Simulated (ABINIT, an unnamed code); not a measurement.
# NaMgF3 (Pm-3m): G0W0 on several meshes in ABINIT, part 2 of 2

Wanted: mesh dependence of G0W0 for NaMgF3 (Pm-3m).

ABINIT 10.8.3.22 (patched build); LDA and many-body steps on it, plane waves. Known limits of the many-body steps: not at the basis limit; coarse k mesh.

So far. Step 4 (2×2×2): The gap on the mesh goes from 5.65 eV to 10.12 eV, a correction of +4.47 eV. Step 5 (Empty states on the mesh, 4×4×4 mesh, 66 bands): On this mesh the gap is 5.650 eV.

## Step 6: Screening, 4×4×4 mesh, 60 bands, screening to 114.3 eV

This step: RPA screening on LDA, plane waves, norm-conserving pseudopotentials.

Contents of run.abi:

```
acell 3*1.0 Angstrom
rprim 
  3.950839000000 0.000000000000 0.000000000000
  0.000000000000 3.950839000000 0.000000000000
  0.000000000000 0.000000000000 3.950839000000
ntypat 3
znucl 11 12 9
natom 5
typat 1 2 3 3 3
xred 
  0.000000000000 0.000000000000 0.000000000000
  0.500000000000 0.500000000000 0.500000000000
  0.500000000000 0.500000000000 0.000000000000
  0.500000000000 0.000000000000 0.500000000000
  0.000000000000 0.500000000000 0.500000000000
pp_dirpath "pseudos"
pseudos "Na.upf, Mg.upf, F.upf"
ecut 38
ngkpt 4 4 4
nshiftk 1
shiftk 0 0 0
kptopt 1
chksymbreak 0
istwfk *1
occopt 1
irdwfk 1
optdriver 3
nband 60
ecuteps 4.2
inclvkb 2
awtr 1
symchi 1
indata_prefix "in"
outdata_prefix "out"
tmpdata_prefix "tmp"
```

Command:

```sh
$ abinit run.abi > log
```

Numbers of over 12 decimals in the logs are rounded to 6 here.

The program printed:

```text
.Version 10.8.3.22 of ABINIT. v10.8.2 released Aug 2026.

 Symmetries : space group Pm -3 m (#221); Bravais cP (primitive cubic)
[... echo of the input left out ...]
== DATASET  1 ==================================================================
-   mpi_nproc: 1, omp_nthreads: -1 (-1 if OMP is not activated)

--- !DatasetInfo
iteration_state: {dtset: 1, }
dimensions: {natom: 5, nkpt: 10, mband: 60, nsppol: 1, nspinor: 1, nspden: 1, mpw: 4700, }
cutoff_energies: {ecut:  38.0, pawecutdg:  -1.0, }
electrons: {nelect:   4.00000000E+01, charge:   0.00000000E+00, occopt:   1.00000000E+00, tsmear:   1.00000000E-02, }

 SCREENING: Calculation of the susceptibility and dielectric matrices

 Based on a program developped by R.W. Godby, V. Olevano, G. Onida, and L. Reining.
 Incorporated in ABINIT by V. Olevano, G.-M. Rignanese, and M. Torrent.
.Using double precision arithmetic ; gwpc =  8

[... cell and pseudopotentials left out ...]
--------------------------------------------------------------------------------

 ==== K-mesh for the wavefunctions ====
 Number of points in the irreducible wedge :    10
[... list of points left out ...]
 Together with 48 symmetry operations and time-reversal symmetry
 yields    64 points in the full Brillouin Zone.

 ==== Q-mesh for the screening function ====
 Number of points in the irreducible wedge :    10
[... list of points left out ...]
 Together with 48 symmetry operations and time-reversal symmetry
 yields    64 points in the full Brillouin Zone.

 setmesh: FFT mesh size selected  =    27x   27x   27
          total number of points  =        19683

 vcoul_init : cutoff-mode = AUXILIARY_FUNCTION
 q-points for optical limit:   1
     1)      0.000010    0.000020    0.000030

- screening: taking advantage of time-reversal symmetry
- Maximum band index for partially occupied states nbvw = 20
- Remaining bands to be divided among processors   nbcw = 40
- Number of bands treated by each node ~40

 Number of electrons calculated from density =   40.0000; Expected =   40.0000
 average of density, n =  0.096116
 r_s =    1.3543
 omega_plasma =   29.9057 [eV]

 calculating chi0 at frequencies [eV] :
  1    0.000000E+00    0.000000E+00
  2    0.000000E+00    2.990565E+01

--------------------------------------------------------------------------------
  q-point number  1        q = ( 0.000000, 0.000000, 0.000000) [r.l.u.]
--------------------------------------------------------------------------------
[... chi0 elements left out ...]
 For q-point:  0.000010 0.000020 0.000030
  dielectric constant =   1.8835
  dielectric constant without local fields =   1.9637

  Average fulfillment of the sum rule on Im[epsilon] for q-point    1 :     26.13  [%]
[... wings left out ...]
  q-point number  2        q = ( 0.250000, 0.000000, 0.000000) [r.l.u.]
--------------------------------------------------------------------------------
[... chi0 elements left out ...]
  Average fulfillment of the sum rule on Im[epsilon] for q-point    2 :     37.72  [%]

 [... 8 further q-points ...]
```

Hardware: 1 MPI rank of Arm Neoverse V2, shared host.

Numbers from this step:

```
ε∞ with local fields, on this mesh, along the program's q direction : 1.883
the same without local fields                                       : 1.964
plasma frequency                                                    : 29.91 eV
plane waves in the screening matrix                                 : 171
```

## Step 7: 4×4×4

This step: G0W0 on LDA, plane waves, norm-conserving pseudopotentials.

Edit run.abi of step 6 so:

```diff
@@ -26,8 +26,17 @@
 irdwfk 1
-optdriver 3
+optdriver 4
 nband 60
+gwcalctyp 0
+ecutsigx 38
+symsigma 1
+nkptgw 2
+kptgw 
+  0.5000000000 0.5000000000 0.5000000000
+  0.0000000000 0.0000000000 0.0000000000
+bdgw 
+  18 24
+  18 22
 ecuteps 4.2
-inclvkb 2
-awtr 1
-symchi 1
+irdscr 1
+ppmodel 1
 indata_prefix "in"
```

Command:

```sh
$ abinit run.abi > log
```

The program printed:

```text
.Version 10.8.3.22 of ABINIT. v10.8.2 released Aug 2026.

 Symmetries : space group Pm -3 m (#221); Bravais cP (primitive cubic)
[... echo of the input left out ...]
== DATASET  1 ==================================================================
-   mpi_nproc: 1, omp_nthreads: -1 (-1 if OMP is not activated)

--- !DatasetInfo
iteration_state: {dtset: 1, }
dimensions: {natom: 5, nkpt: 10, mband: 60, nsppol: 1, nspinor: 1, nspden: 1, mpw: 4700, }
cutoff_energies: {ecut:  38.0, pawecutdg:  -1.0, }
electrons: {nelect:   4.00000000E+01, charge:   0.00000000E+00, occopt:   1.00000000E+00, tsmear:   1.00000000E-02, }

 SIGMA: Calculation of the GW corrections

 Based on a program developped by R.W. Godby, V. Olevano, G. Onida, and L. Reining.
 Incorporated in ABINIT by V. Olevano, G.-M. Rignanese, and M. Torrent.
.Using double precision arithmetic ; gwpc =  8

[... cell and pseudopotentials left out ...]
--------------------------------------------------------------------------------

 ==== K-mesh for the wavefunctions ====
 Number of points in the irreducible wedge :    10
[... list of points left out ...]
 Together with 48 symmetry operations and time-reversal symmetry
 yields    64 points in the full Brillouin Zone.

 ==== Q-mesh for screening function ====
 Number of points in the irreducible wedge :    10
[... list of points left out ...]
 Together with 48 symmetry operations and time-reversal symmetry
 yields    64 points in the full Brillouin Zone.

 vcoul_init : cutoff-mode = AUXILIARY_FUNCTION
 q-points for optical limit:   1
     1)      0.000010    0.000020    0.000030
 setmesh: FFT mesh size selected  =    45x   45x   45
          total number of points  =        91125

 Number of electrons calculated from density =   40.0000; Expected =   40.0000
[...]
number of omega for Sigma on real axis              0
 max omega for Sigma on real axis  [eV]           0.00
 zcut for avoiding poles [eV]                     0.10

 EPSILON^-1 parameters (SCR file):
 dimension of the eps^-1 matrix on file            171
 dimension of the eps^-1 matrix used               171
 number of plane-waves for wavefunctions          4697
 number of bands                                    60
 number of q-points in IBZ                          10
 number of frequencies                               2
 number of real frequencies                          1
 number of imag frequencies                          1

 matrix elements of self-energy operator (all in [eV])

 Perturbative Calculation

--- !SelfEnergy_ee
iteration_state: {dtset: 1, }
kpoint     : [   0.500,    0.500,    0.500, ]
spin       : 1
KS_gap     :    9.965
QP_gap     :   14.923
Delta_QP_KS:    4.958
data: !SigmaeeData |
     Band     E0 <VxcDFT>   SigX SigC(E0)      Z dSigC/dE  Sig(E)    E-E0       E
       18  -1.120 -22.704 -30.643   5.003   0.819  -0.221 -25.109  -2.405  -3.525
       19  -1.120 -22.704 -30.643   5.003   0.819  -0.221 -25.109  -2.405  -3.525
       20  -1.120 -22.704 -30.643   5.003   0.819  -0.221 -25.109  -2.405  -3.525
[...]
--- !SelfEnergy_ee
iteration_state: {dtset: 1, }
kpoint     : [   0.000,    0.000,    0.000, ]
spin       : 1
KS_gap     :    6.107
QP_gap     :   10.748
Delta_QP_KS:    4.641
data: !SigmaeeData |
     Band     E0 <VxcDFT>   SigX SigC(E0)      Z dSigC/dE  Sig(E)    E-E0       E
[...]
21   4.530 -10.168  -5.378  -2.336   0.902  -0.109  -7.956   2.212   6.743
       22  11.776 -12.008  -5.571  -2.833   0.897  -0.115  -8.776   3.232  15.008

== END DATASET(S) ==============================================================
================================================================================

 -outvars: echo values of variables after computation  --------
           etotal      0.0000000000E+00
            nband          60
             nkpt          10
          spgroup         221
 [... the other variables as echoed above ...]

 Calculation completed.
```

This step gave:

* G0W0 gap on the points computed: 10.27 eV
* starting gap on the mesh: 5.650 eV
* k of the valence top: 0.5, 0.5, 0.5
* k of the conduction bottom: 0, 0, 0
* Z at the valence top: 0.819
* Z at the conduction bottom: 0.902
* least direct G0W0 gap on the computed points: 10.75 eV

Against G0W0 in ABINIT (2×2×2 mesh, 60 bands, screening to 114.3 eV, Godby-Needs plasmon pole), the gap moves by +0.148 eV.

## Step 8: Side by side

| run | mesh | bands | screening cutoff (eV) | DFT gap (eV) | gap on the mesh (eV) | direct (eV) | ε∞ used |
| --- | --- | --- | --- | --- | --- | --- | --- |
| 2×2×2 | 2×2×2 | 60 | 114.3 | 5.650 | 10.120 | 10.616 | 1.94 |
| 4×4×4 | 4×4×4 | 60 | 114.3 | 5.650 | 10.268 | 10.748 | 1.88 |

## Step 9: What came out

```
2×2×2        : 10.120 eV
4×4×4        : 10.268 eV
known limits : not at the basis limit; coarse k mesh
```

In words: 4×4×4: +0.148 eV against 2×2×2. Bands and cutoff are finite, so the gap is not at the basis limit. The miss can reach some tenths of an eV and take either sign; the mesh is an error of its own. In the G0W0 runs levels were corrected at 2 k points alone, so a gap called «on the mesh» is the least over those, and an edge elsewhere would be missed. The 2×2×2 mesh is coarse for this cell, which bears on the long-range parts of exchange and screening. This is the ideal cubic cell; many perovskites, halides above all, are cubic only on average, and local tilts or off-centring can widen the gap.

[Paths, hosts, dates, memory and timing lines, banners, echoed tables and standing remarks are left out of the program output.]

[Logs are printed without paths, hosts, clocks, repeated set-up lines and the standing remarks that a program may print on its own settings, such as how far it seeks lower states.]

[Runs of the session that timed out or met a known fault of the program may be left out.]

[Hosts, paths, dates, database ids (printed as entryN), source tags and the programs' standing remarks are cut or masked in the printed files.]

[G0W0 gaps are taken among the corrected bands and points alone; a level outside them can change the order at an edge.]

[Where the unnamed code stands beside ABINIT at settings called matched, ABINIT's density can come from a denser mesh and the files from another edition; pairs whose starting gaps differed by over 0.03 eV were left out, so agreement reads better than it is.]
